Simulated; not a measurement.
Consider C2S3 (P2_1/c).

```yaml
crystal:
  lattice:
    - [5.80500, 0.00000, 0.00000]
    - [0.00000, 6.63770, 0.00000]
    - [-3.53914, 0.00000, 10.18193]
  atoms:
    - { symbol: C, position: [0.42753, 0.99566, 0.03890] }
    - { symbol: C, position: [0.57247, 0.49566, 0.46110] }
    - { symbol: C, position: [0.57247, 0.00434, 0.96110] }
    - { symbol: C, position: [0.42753, 0.50434, 0.53890] }
    - { symbol: C, position: [0.28578, 0.31235, 0.89472] }
    - { symbol: C, position: [0.71422, 0.81235, 0.60528] }
    - { symbol: C, position: [0.71422, 0.68765, 0.10528] }
    - { symbol: C, position: [0.28578, 0.18765, 0.39472] }
    - { symbol: S, position: [0.21440, 0.18605, 0.01948] }
    - { symbol: S, position: [0.78560, 0.68605, 0.48052] }
    - { symbol: S, position: [0.78560, 0.81395, 0.98052] }
    - { symbol: S, position: [0.21440, 0.31395, 0.51948] }
    - { symbol: S, position: [0.52395, 0.20462, 0.85255] }
    - { symbol: S, position: [0.47605, 0.70462, 0.64745] }
    - { symbol: S, position: [0.47605, 0.79538, 0.14745] }
    - { symbol: S, position: [0.52395, 0.29538, 0.35255] }
    - { symbol: S, position: [0.13690, 0.51380, 0.81916] }
    - { symbol: S, position: [0.86310, 0.01380, 0.68084] }
    - { symbol: S, position: [0.86310, 0.48620, 0.18084] }
    - { symbol: S, position: [0.13690, 0.98620, 0.31916] }
```

Geometry: measured cell, ions relaxed with PBE. The runs that relaxed it are not among those shown.

Gaps computed with an electronic-structure code without a self-energy: LDA 1.52 eV, PBE 1.59 eV, r2SCAN 1.76 eV, HSE06 2.32 eV, PBE0 3.02 eV and DDH-PBE0 2.76 eV. The mean ε∞ by PBE perturbation theory is 4.86.

**Question.** Estimate the G0W0@PBE gap with 4×2×2 mesh, 1027 empty bands, screening to 110 eV, PAW set soft_1 files.

About 2.80 eV: on its mesh the run moves the gap from 1.59 eV by +1.21 eV. Among the scalar-relativistic levels given, DDH-PBE0 is nearest (−0.04 eV). One-shot corrections scale roughly with one over ε∞, here 0.21. Bands and cutoff are finite, so the gap is not at the basis limit. The miss can reach some tenths of an eV and take either sign; the mesh is an error of its own. The 4×2×2 mesh is coarse for this cell (its supercell is 13 Å along the shortest edge). The RPA ε∞ on it, from the PBE start, is 4.11, 4.66 and 5.04; such meshes misread the long-range screening, most where the gap is narrow.

Measured cost of this study's runs, whether or not they are used above (C2S3, 20 atoms), all on 1 × NVIDIA H100 80GB HBM3 (shared by up to 6 runs) with 2 threads of AMD EPYC 7R13 (Zen 3), shared host:

| run | level | k-mesh | cutoff | empty bands | screening cutoff | frequencies | wall time |
| --- | --- | --- | --- | --- | --- | --- | --- |
| SCF and bands | PBE | 4×4×2 | 420 eV | – | – | – | 16 s |
| G0W0 | PBE | 4×2×2 | 420 eV | 1027 | 110 eV | contour deformation | 74 s |
| SCF and bands | HSE06 | 4×2×2 | 420 eV | – | – | – | 80 s |
| SCF and bands | r2SCAN | 4×4×2 | 500 eV | – | – | – | 22 s |
| dielectric response | PBE | 4×4×2 | 420 eV | – | – | – | 73 s |
| SCF and bands | PBE0 | 4×2×2 | 420 eV | – | – | – | 83 s |
| SCF and bands | LDA | 4×4×2 | 420 eV | – | – | – | 7.2 s |
| SCF and bands | dielectric-dependent PBE0 | 4×2×2 | 420 eV | – | – | – | 1.8 min |

[Paths, hosts, dates, memory and timing lines, banners, echoed tables and standing remarks are left out of the program output.]

[Logs are printed without paths, hosts, clocks, repeated set-up lines and the standing remarks that a program may print on its own settings, such as how far it seeks lower states.]

[Runs of the session that timed out or met a known fault of the program may be left out.]

[Cells called generated may have been cut or substituted from an entry of the Crystallography Open Database or the Materials Project.]

[Hosts, paths, dates, database ids (printed as entryN), source tags and the programs' standing remarks are cut or masked in the printed files.]
